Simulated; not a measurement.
# Bilayer VCl2O: surface electronic structure, part 3 of 4

How far below the vacuum do the levels of bilayer VCl2O lie, and where along the normal do they sit?

DFT, PBEsol+U, plane-wave PAW, default files, scalar-relativistic.

So far. Step 2 (The crystal that the slab is cut from): The run ends at a pressure of -3.89 GPa, with forces up to 0.37 eV/Å.

## Step 4: Layer-resolved bands, DOS and potential

The main run: bands along the zone's path, each state's share in the top and middle regions, the DOS and the planar potential.

File input.yaml:

```yaml
crystal:
  lattice:
    - [3.4410011646, 0.0, 0.0]
    - [0.0, 3.5686591787, 0.0]
    - [0.0, 0.0, 24.8739443237]
  atoms:
    - { symbol: Cl, position: [0.5, 0.5, 0.6813933783] }
    - { symbol: V, position: [0.0, 0.5, 0.6151546292], spin: 2.0 }
    - { symbol: O, position: [0.0, 0.0, 0.6149441476] }
    - { symbol: Cl, position: [0.5, 0.5, 0.5492340848] }
    - { symbol: Cl, position: [0.0, 0.0, 0.4507659152] }
    - { symbol: V, position: [0.5, 0.0, 0.3848453708], spin: 2.0 }
    - { symbol: O, position: [0.5, 0.5, 0.3850558524] }
    - { symbol: Cl, position: [0.0, 0.0, 0.3186066217] }
magnetization:
  spin_polarized: true
kpoints:
  mp_grid: { grid: [8, 8, 1] }
scf:
  occupations: { method: fermi_dirac, width: 0.02 }
  n_extra_bands: 10
hamiltonian:
  xc: pbesol
  pseudopotentials: { kind: paw }
  hubbard: [{ species: V, l: d, u_eff: 3.25 }]
output:
  forces: true
  write_potential: true
  volumetric_format: []
  efg: { contact_densities: true }
  dos:
    projected: true
    de: 0.05
    e_range: [-30, 12]
    method: { smearing: { sigma: 0.12, scheme: gaussian } }
  eigenstates:
    kpoints:
      - [0.5, 0.0, 0.0]
      - [0.45833333, 0.0, 0.0]
      - [0.41666667, 0.0, 0.0]
      - [0.375, 0.0, 0.0]
      - [0.33333333, 0.0, 0.0]
      - [0.29166667, 0.0, 0.0]
      # [... 40 more points ...]
      - [0.5, 0.08333333, 0.0]
      - [0.5, 0.04166667, 0.0]
    e_range: [-8.0, 6.0]
    unfold:
      supercell_matrix: [[1, 0, 0], [0, 1, 0], [0, 0, 1]]
      layers:
        axis: 3
        edges: [0.157795, 0.41791, 0.41801, 0.582094, 0.582194, 0.842204]
```

Started as:

```bash
> dft run input.yaml --threads 4 --pin off --max-ram 12288MiB --backend cpu --events-out ev --progress --plain --runs-dir out
```

Numbers of over 12 decimals in the logs are rounded to 6 here.

What it wrote:

```text
[...]
Crystal: 8 atoms, lattice volume = 305.446 Å³
Basis set: ecut = 420 eV, 5931 PW (Γ), exchange–correlation on 48×48×360 points (8 copies of the dense FFT grid, shifted against one another)
Bands: 43, of which v1, the nominal top of the filled ones, is band 33 counted from 1 (32 counted from 0)
Symmetry: 8 space group operations
[...]
k-points: 25 of 64
[...]
Starting moments: Σ|m| = 4 μB on 2 of 8 sites
[...]
SCF iter   1: F=—  HF=-11141.712849 eV  |F-HF|=—  |Δ(HF+E_count)|=         —  Δρ=5.94e-2 (↑5.94e-2 ↓4.07e-2)  dr2=2.71e1  dr2_m=1.57e0  M=2.000 μB ∫|m|=2.921 μB  β_m=0.30  ethr=3.10e-3  ⟨swp⟩=9.5  Hψ=9825  notcnv=0
[...]
SCF iter  17: F=-11137.629591 eV  HF=-11137.629591 eV  |F-HF|=3.65e-8  |Δ(HF+E_count)|=   3.81e-9  Δρ=1.42e-6 (↑1.42e-6 ↓1.08e-6)  dr2=4.26e-8  dr2_m=1.59e-9  M=2.000 μB ∫|m|=2.859 μB  ethr=1.52e-10  ⟨swp⟩=7.6  Hψ=14140  notcnv=0
SCF 1 converged in 17 iterations: F = -11137.629591 eV  dr2 = 4.26e-8
[...]
NSCF: frozen V_eff on 48 k-points
SCF converged after 17 iterations
Magnetization: 2.0000 μB (34.0000 up, 32.0000 down)
Absolute magnetization: 2.8582 μB (∫|ρ↑−ρ↓|, with the PAW one-centre terms)
[...]
Per-site moments (μB) at R_I (Å): [(-0.026975, 0.982648), (0.822657, 0.736039), (-0.119198, 0.736039), (-0.027284, 0.980393), (-0.027284, 0.980393), (0.822657, 0.736039), (-0.119198, 0.736039), (-0.026975, 0.982648)]
Free energy (F): -11137.629591 eV
[...]
Internal energy: -11137.629591 eV  (E = F + TS)
E sigma→0 (E₀):  -11137.629591 eV
Fermi energy:    -1.421631 eV
[...]
--- Forces (eV/Å), atoms counted from 1 ---
  atom   1  Cl    -0.00000000    -0.00000000     0.04394860
  atom   2  V     -0.00000000    -0.00000000     0.05540213
  atom   3  O     -0.00000000     0.00000000     0.01160259
  atom   4  Cl    -0.00000000    -0.00000000     0.01839717
  atom   5  Cl     0.00000000     0.00000000    -0.01839717
  atom   6  V      0.00000000     0.00000000    -0.05540213
  atom   7  O      0.00000000    -0.00000000    -0.01160259
  atom   8  Cl     0.00000000     0.00000000    -0.04394860
  max |Σ_I F_I| component: 6.94e-18 eV/Å
--- PAW observables at the nuclei: V_zz in 10²¹ V/m², potentials from the cell's mean, atoms counted from 1 ---
  atom   1  Cl V_zz =   -11.947018   η = 0.3260   by run symmetry: allowed
            electrostatic potential = -1768.292172 V   contact ρ = 24018.667699 e/Å³   contact ρ_s (e/Å³): all electrons -0.037000, valence -0.051092
  atom   2  V  V_zz =    -8.687202   η = 0.0855   by run symmetry: allowed
[...]
atom   3  O  V_zz =    -0.159594   η = 0.6140   by run symmetry: allowed
[...]
atom   4  Cl V_zz =   -11.982739   η = 0.3236   by run symmetry: allowed
[...]
atom   5  Cl V_zz =   -11.982739   η = 0.3236   by run symmetry: allowed
[...]
atom   6  V  V_zz =    -8.687202   η = 0.0855   by run symmetry: allowed
[...]
atom   7  O  V_zz =    -0.159594   η = 0.6140   by run symmetry: allowed
[...]
atom   8  Cl V_zz =   -11.947018   η = 0.3260   by run symmetry: allowed
[...]
--- Band table (eV; the first three rows and the last of 50) ---
  k-point 0 ↑: bands = [... 29 lower, -2.3853, -2.2435, -2.1791, -2.1315, -1.9759, -0.8193, -0.8190, -0.1516, ... 6 higher]
  k-point 1 ↑: bands = [... 29 lower, -2.5760, -2.4651, -2.4292, -2.1900, -2.1303, -0.2703, -0.2629, 0.0059, ... 6 higher]
  k-point 2 ↑: bands = [... 29 lower, -2.9129, -2.8064, -2.7308, -2.2538, -1.9748, 0.5912, 0.6190, 0.6580, ... 6 higher]
  k-point 24 ↓: bands = [... 29 lower, -3.5508, -2.4928, -2.4928, 2.1615, 2.1615, 2.2370, 2.2370, 2.3353, ... 6 higher]
Occupation matrices written to <dir>
```

Run time: 22 s. Hardware: 4 threads of AMD EPYC 9R14 (Zen 4), shared host; peak memory 1.4 GiB.

Numbers from this step:

| Quantity | Value |
| --- | --- |
| free energy | -11137.6296 eV |
| Fermi energy | -1.422 eV |
| absolute magnetization | 2.858 μB |
| site moments | -0.02698, 0.8227, -0.1192, -0.02728, -0.02728, 0.8227, -0.1192, -0.02698 μB |
| gap on the k-mesh | 0.8968 eV |
| zero of energy | valence-band maximum |
| share of occupied states in no projected shell | 0.0049 of the occupied states in the window |
| ionisation potential, upper face | 7.388 eV |
| upper vacuum level less the lowest empty level (Kohn–Sham affinity) | 6.512 eV |
| ionisation potential, lower face | 7.388 eV |
| gap on the path | 0.8758 eV |

A(k,E), total, spin up over k along the path and E. Zero: valence-band maximum.

Ten even steps from '0' (0.0 eV⁻¹) to '9' (8.7 eV⁻¹), each cell a mean:
```
000000000021000000000000013100
211001112321147766666775322432
456666654323774344554335721234
000110000016200000000000152000
000000111361000000000000004410
334554323300000000000000000343
333112332000000000000000000023
000000000000000000000000000000
223344554332210011110000123322
999987557853334465346655534699
776346886688899845763222354546
322333223234321244345444223233
566667998544455543001466787665
000135556754566644646655321210
334542000233100133475443322433
445421100132443347854322358544
332112222225334431123445564333
000000000001200000000000210000
000000000000131000000002200000
000000000000002333333331000000
000000000000000000000000000000
000000000000000000000000000000
```
Columns: k along the path (Å⁻¹) from 0 to 3.59; rows upwards: E (eV) from -7.25 to 4.43.

A(k,E), total, spin dn over k along the path and E. Zero: valence-band maximum.

Ten even steps from '0' (0.0 eV⁻¹) to '9' (10.8 eV⁻¹), each cell a mean:
```
443322333211256655568999643344
345553322225632235543212552333
100012212365322221000000024101
222233345520000000000000001432
333333232000000000000000000023
000000000000000000000000000000
000000000000000000000000000000
000000000000000000000000000000
110011222111100000000000012111
557877656643233322112222212455
554444432344445544552000122335
111111111223311144234444323331
455556787554555532212345665445
000245434432333333565443210210
334542111344333344245433323433
554211111132222223531223468655
100000000002001100012222221011
000000000000200000000000200000
000000000000022222222222100000
000000000000000111111110000000
000000000000000000000000000000
000000000000000000000000000000
```
Columns: k along the path (Å⁻¹) from 0 to 3.59; rows upwards: E (eV) from -7.25 to 4.43.

A(k,E), top over k along the path and E. Zero: valence-band maximum.

Ten even steps from '_' (0.0 eV⁻¹) to '@' (6.7 eV⁻¹), each cell a mean:
```
----::::::::::::::::::..::==++++======++**##%%##++--==------
--========--::::----::==**==******######******++**++--++====
----======++++====--********======--------::::--==--==::::--
::::::::::::----====::==..________________________--::--::::
::::----::::------::--______________________________----::::
::::::----::::..::::__________________________________::::::
::::::......::::..______________________________________..::
____________________________________________________________
::..::::::------::::::....______________________..::::::..::
####%%%%%%##**++####==--::------==--::::========------==##%%
####++====++****====****++**##**====**++::......::----====**
::::::----::....::::::----::....==--::--====----::::------::
**********##@@@@@@**++++==++++==--::..__..--==++**##**++****
____....==**++==****==--++++++++----++++++++====::....--..__
--==++++==::......--====::::::::====--++++======--::--++----
======::::..........==::----------++##==::::::::--**@@++++==
......____............==::::::::::..__::--==========::......
______________________..--______________________::..________
________________________..--::::::::::::::::::--::__________
____________________________::::::::::::::::::..____________
____________________________________________________________
____________________________________________________________
```
Columns: k along the path (Å⁻¹) from 0 to 3.59; rows upwards: E (eV) from -7.25 to 4.43.

A(k,E), middle over k along the path and E. Zero: valence-band maximum.

Ten even steps from '_' (0.01 eV⁻¹) to '@' (5.08 eV⁻¹), each cell a mean:
```
....________________..____________________......__....__....
............................................................
..........::::......::................____________________..
____________......__________________________________________
____________________________________________________________
__..........________________________________________________
____________________________________________________________
____________________________________________________________
--::::::::--==++==------::....____..____________..::--::::--
**##@@@@@@##****%%@@**====++++++**++----========--::--##%%##
****======++****++++%%%%%%@@@@@@**++%%##--......--++==----++
................::----++==::::::****==++####****++--==----..
==========++**##**++====**%%%%##++==::..::++####%%%%##**====
______..==++++==++++==----::::--==**%%########++--....______
----==**++::........::--::::::::------##**--------::::::----
++****==::::........::::----::::--==++==--======++**##**++++
==--::....................::::::::..__..::::----------======
____________________________________________________________
____________________________________________________________
____________________________________________________________
____________________________________________________________
____________________________________________________________
```
Columns: k along the path (Å⁻¹) from 0 to 3.59; rows upwards: E (eV) from -7.25 to 4.43.

Peaks of A(k,E) at the labelled points: for each region the eleven nearest the zero at most, each over 6 % of that point's highest, and the highest may be left out; weight and spread sum the levels within three half widths or 0.3 eV, so near peaks share levels. Peaks of the spectral function, the first 40 of 130 rows:

| point | weight on | E (eV) | A (1/eV) | weight near the peak | rms spread of levels (eV) |
| --- | --- | --- | --- | --- | --- |
| X | total | -3.39 | 13.8 | 4 | 0.003 |
| X | total | -2.05 | 17.15 | 8 | 0.104 |
| X | total | -1.23 | 10.44 | 6 | 0.11 |
| X | total | -1.01 | 18.65 | 12 | 0.163 |
| X | total | -0.87 | 20.14 | 12 | 0.153 |
| X | total | -0.33 | 14.22 | 6 | 0.131 |
| X | total | 0.89 | 6.836 | 2 | 0 |
| X | total | 1.67 | 7.524 | 4 | 0.135 |
| X | total | 1.95 | 7.588 | 4 | 0.135 |
| X | total | 2.49 | 7.127 | 2 | 0 |
| X | total | 3.05 | 7.416 | 2 | 0 |
| X | top | -3.79 | 5.28 | 2.004 | 0.091 |
| X | top | -3.39 | 5.184 | 1.5 | 0.003 |
| X | top | -2.05 | 7.143 | 3.253 | 0.101 |
| X | top | -0.87 | 8.419 | 4.787 | 0.148 |
| X | top | -0.33 | 4.169 | 1.892 | 0.137 |
| X | top | 0.89 | 3.182 | 0.942 | 0 |
| X | top | 1.67 | 3.211 | 1.782 | 0.135 |
| X | top | 1.95 | 3.508 | 1.782 | 0.135 |
| X | top | 2.49 | 3.187 | 0.895 | 0 |
| X | top | 3.05 | 3.332 | 0.9 | 0 |
| X | top | 3.49 | 5.874 | 1.813 | 0.02 |
| X | middle | -2.21 | 3.138 | 1.49 | 0.083 |
| X | middle | -2.09 | 3.267 | 1.49 | 0.083 |
| X | middle | -1.25 | 3.268 | 1.863 | 0.107 |
| X | middle | -1.05 | 4.597 | 2.72 | 0.175 |
| X | middle | -0.79 | 3.364 | 2.42 | 0.172 |
| X | middle | -0.61 | 2.802 | 2.154 | 0.213 |
| X | middle | -0.33 | 5.88 | 2.213 | 0.109 |
| X | middle | 0.89 | 0.467 | 0.114 | 0 |
| X | middle | 1.67 | 1.101 | 0.434 | 0.121 |
| X | middle | 1.93 | 0.577 | 0.434 | 0.121 |
| X | middle | 2.49 | 0.751 | 0.209 | 0 |
| Γ | total | -3.27 | 4.12 | 1 | 0 |
| Γ | total | -2.49 | 20.94 | 11 | 0.142 |
| Γ | total | -2.19 | 21.08 | 11 | 0.136 |
| Γ | total | -1.21 | 15.43 | 7 | 0.088 |
| Γ | total | -0.37 | 17.44 | 10 | 0.152 |
| Γ | total | 1.05 | 6.896 | 2 | 0 |
| Γ | total | 1.77 | 6.39 | 2 | 0.041 |

The DOS has structure finer than the step of the table below, so its rows give means over 1 eV, whole bins alone (the curve runs from -19.3 to 6.52 eV). Peaks (eV: height): total -13.6: 15.5, -3.4: 10.8, -0.5: 11.5, 3.2: 13.7; Cl 3p -3.4: 5.60, -2.5: 6.10, -1.1: 7.20, -0.5: 7.89; O 2p -4.2: 3.35, -3.4: 3.02, -2.8: 2.88, -0.5: 2.31; V 3d 1.6: 2.48, 2.5: 5.33, 3.2: 9.76, 3.9: 7.18; V 4p* -2.8: 0.160, 3.2: 0.301, 3.7: 0.205, 5.3: 0.145.

* holds the states left over by the projection beside any projected weight of its own. Table of DOS by E, zero at the valence-band maximum; means over each step; 7 of 8 lines; values in states/eV/cell:

| E (eV) | total | Cl 3p | O 2p | V 3d | V 4p* | V 4s | Cl 3s |
| --- | --- | --- | --- | --- | --- | --- | --- |
| -18 | 0.0686 | 2.9e-4 | 1.1e-5 | 0.00659 | 4.2e-5 | 0.00939 | 6.6e-4 |
| -17 | 2.65 | 0.0119 | 0.00306 | 0.204 | 0.0216 | 0.251 | 0.0162 |
| -16 | 1.28 | 0.00709 | 9.7e-4 | 0.0173 | 0.0306 | 0.0244 | 0.00216 |
| -15 | 1.7e-5 | 0 | 0 | 0 | 0 | 2.0e-6 | 0 |
| -14 | 5.82 | 0.0338 | 0.0220 | 0.138 | 0.0125 | 0.259 | 5.29 |
| -13 | 2.18 | 0.00857 | 0.00366 | 0.0716 | 0.00387 | 0.00570 | 2.09 |
| -12 | 0 | 0 | 0 | 0 | 0 | 0 | 0 |
| -11 | 0 | 0 | 0 | 0 | 0 | 0 | 0 |
| -10 | 0 | 0 | 0 | 0 | 0 | 0 | 0 |
| -9 | 0 | 0 | 0 | 0 | 0 | 0 | 0 |
| -8 | 0 | 0 | 0 | 0 | 0 | 0 | 0 |
| -7 | 0 | 0 | 0 | 0 | 0 | 0 | 0 |
| -6 | 0.566 | 0.0101 | 0.369 | 0.161 | 0.00126 | 0.0225 | 0.00122 |
| -5 | 1.03 | 0.0699 | 0.645 | 0.262 | 0.00980 | 0.0286 | 0.00246 |
| -4 | 6.94 | 3.13 | 2.08 | 1.43 | 0.0803 | 0.133 | 0.0518 |
| -3 | 9.13 | 4.66 | 2.57 | 1.54 | 0.125 | 0.129 | 0.0874 |
| -2 | 7.37 | 4.68 | 1.47 | 1.03 | 0.0853 | 0.0291 | 0.0591 |
| -1 | 9.18 | 6.23 | 1.47 | 1.37 | 0.0567 | 0.0264 | 0.0180 |
| 0 | 3.78 | 2.52 | 0.823 | 0.411 | 0.0175 | 0.00327 | 0.00259 |
| 1 | 0.407 | 0.0436 | 0.0171 | 0.345 | 0.00164 | 6.6e-5 | 3.2e-5 |
| 2 | 2.40 | 0.216 | 0.277 | 1.87 | 0.0265 | 0.00190 | 0.00122 |
| 3 | 6.30 | 0.748 | 0.729 | 4.59 | 0.131 | 0.0173 | 0.0530 |
| 4 | 6.14 | 0.745 | 0.579 | 4.51 | 0.132 | 0.0411 | 0.0677 |
| 5 | 1.84 | 0.295 | 0.283 | 1.01 | 0.0827 | 0.0965 | 0.0392 |
| 6 | 0.918 | 0.149 | 0.158 | 0.462 | 0.0500 | 0.0706 | 0.0245 |

Sums over each group's atoms; a table of it gives point samples, which can step over narrow peaks. Table of DOS of the group by E, zero at the valence-band maximum; 7 of 14 lines; values in states/eV:

| E (eV) | other layers: Cl 3p | layer 1: Cl 3p | layer 3: Cl 3p | layer 2: O 2p | other layers: O 2p | layer 2: V 3d | other layers: V 3d |
| --- | --- | --- | --- | --- | --- | --- | --- |
| -18 | 0 | 0 | 0 | 0 | 0 | 0 | 0 |
| -17 | 0.00580 | 0.00282 | 0.00298 | 0.00172 | 0.00172 | 0.107 | 0.107 |
| -16 | 0.00193 | 9.4e-4 | 9.9e-4 | 8.1e-5 | 8.1e-5 | 0.00100 | 0.00100 |
| -15 | 0 | 0 | 0 | 0 | 0 | 0 | 0 |
| -14 | 0.0127 | 0.00522 | 0.00750 | 0.00793 | 0.00793 | 0.0733 | 0.0733 |
| -13 | 0 | 2.5e-6 | 0 | 0 | 0 | 7.6e-5 | 7.6e-5 |
| -12 | 0 | 0 | 0 | 0 | 0 | 0 | 0 |
| -11 | 0 | 0 | 0 | 0 | 0 | 0 | 0 |
| -10 | 0 | 0 | 0 | 0 | 0 | 0 | 0 |
| -9 | 0 | 0 | 0 | 0 | 0 | 0 | 0 |
| -8 | 0 | 0 | 0 | 0 | 0 | 0 | 0 |
| -7 | 0 | 0 | 0 | 0 | 0 | 0 | 0 |
| -6 | 0.00260 | 0.00123 | 0.00137 | 0.109 | 0.109 | 0.0514 | 0.0514 |
| -5 | 0.00335 | 0.00155 | 0.00179 | 0.0797 | 0.0797 | 0.0267 | 0.0267 |
| -4 | 1.56 | 0.597 | 0.960 | 1.03 | 1.03 | 0.863 | 0.863 |
| -3 | 1.98 | 1.00 | 0.975 | 1.24 | 1.24 | 0.624 | 0.624 |
| -2 | 1.94 | 1.01 | 0.922 | 0.697 | 0.697 | 0.554 | 0.554 |
| -1 | 3.37 | 1.61 | 1.76 | 0.703 | 0.703 | 0.715 | 0.715 |
| 0 | 0.483 | 0.198 | 0.285 | 0.179 | 0.179 | 0.105 | 0.105 |
| 1 | 0.0115 | 0.00570 | 0.00585 | 2.1e-4 | 2.1e-4 | 0.178 | 0.178 |
| 2 | 0.0457 | 0.0228 | 0.0229 | 0.0172 | 0.0172 | 0.373 | 0.373 |
| 3 | 0.316 | 0.162 | 0.155 | 0.160 | 0.160 | 1.52 | 1.52 |
| 4 | 0.417 | 0.200 | 0.217 | 0.446 | 0.446 | 3.23 | 3.23 |
| 5 | 0.0664 | 0.0333 | 0.0331 | 0.0700 | 0.0700 | 0.194 | 0.194 |
| 6 | 0.119 | 0.0592 | 0.0603 | 0.128 | 0.128 | 0.379 | 0.379 |

Simulated valence spectra by photon energy, shown to 13 eV, since a deeper line would dwarf them at some energies; the 100 % can be that line's tail at the edge; this run's widths, added to any smearing of the DOS itself: Gaussian 0.6 eV, Lorentzian 0.1 eV plus 0.08 an eV of depth. The intensity by binding energy, zero at the valence-band maximum; values in % of the maximum within 13 eV:

| binding energy (eV) | 21.2 eV | 40.8 eV | 150 eV | 1486.7 eV | 5950 eV |
| --- | --- | --- | --- | --- | --- |
| -1 | 2.23 | 2.17 | 2.37 | 2.16 | 0.802 |
| 0 | 38.9 | 33.1 | 37.4 | 30.1 | 6.74 |
| 1 | 95.7 | 74.6 | 95.2 | 76.8 | 17.4 |
| 2 | 75.4 | 68.8 | 76.8 | 60.8 | 15.7 |
| 3 | 80.0 | 98.0 | 87.7 | 62.5 | 17.7 |
| 4 | 55.2 | 79.5 | 64.9 | 43.3 | 12.7 |
| 5 | 12.3 | 28.0 | 17.0 | 8.99 | 3.38 |
| 6 | 5.61 | 15.9 | 8.65 | 4.49 | 2.31 |
| 7 | 1.44 | 3.11 | 2.33 | 2.92 | 2.12 |
| 8 | 0.763 | 1.66 | 1.58 | 3.22 | 2.68 |
| 9 | 0.496 | 1.31 | 1.51 | 4.23 | 3.79 |
| 10 | 0.353 | 1.36 | 1.85 | 6.39 | 5.97 |
| 11 | 0.265 | 1.86 | 2.87 | 11.4 | 11.0 |
| 12 | - | 3.79 | 6.29 | 27.7 | 27.2 |

(Part 3 of 4 ends here.)

[Logs are printed without paths, hosts, clocks, repeated set-up lines and the standing remarks that a program may print on its own settings, such as how far it seeks lower states.]

[Hosts, paths, dates, database ids (printed as entryN), source tags and the programs' standing remarks are cut or masked in the printed files.]

[Maps of the electrostatic potential energy from the program leave out the sawtooth potential of an applied field or a dipole correction, so their vacuum need not be flat; work functions include it.]
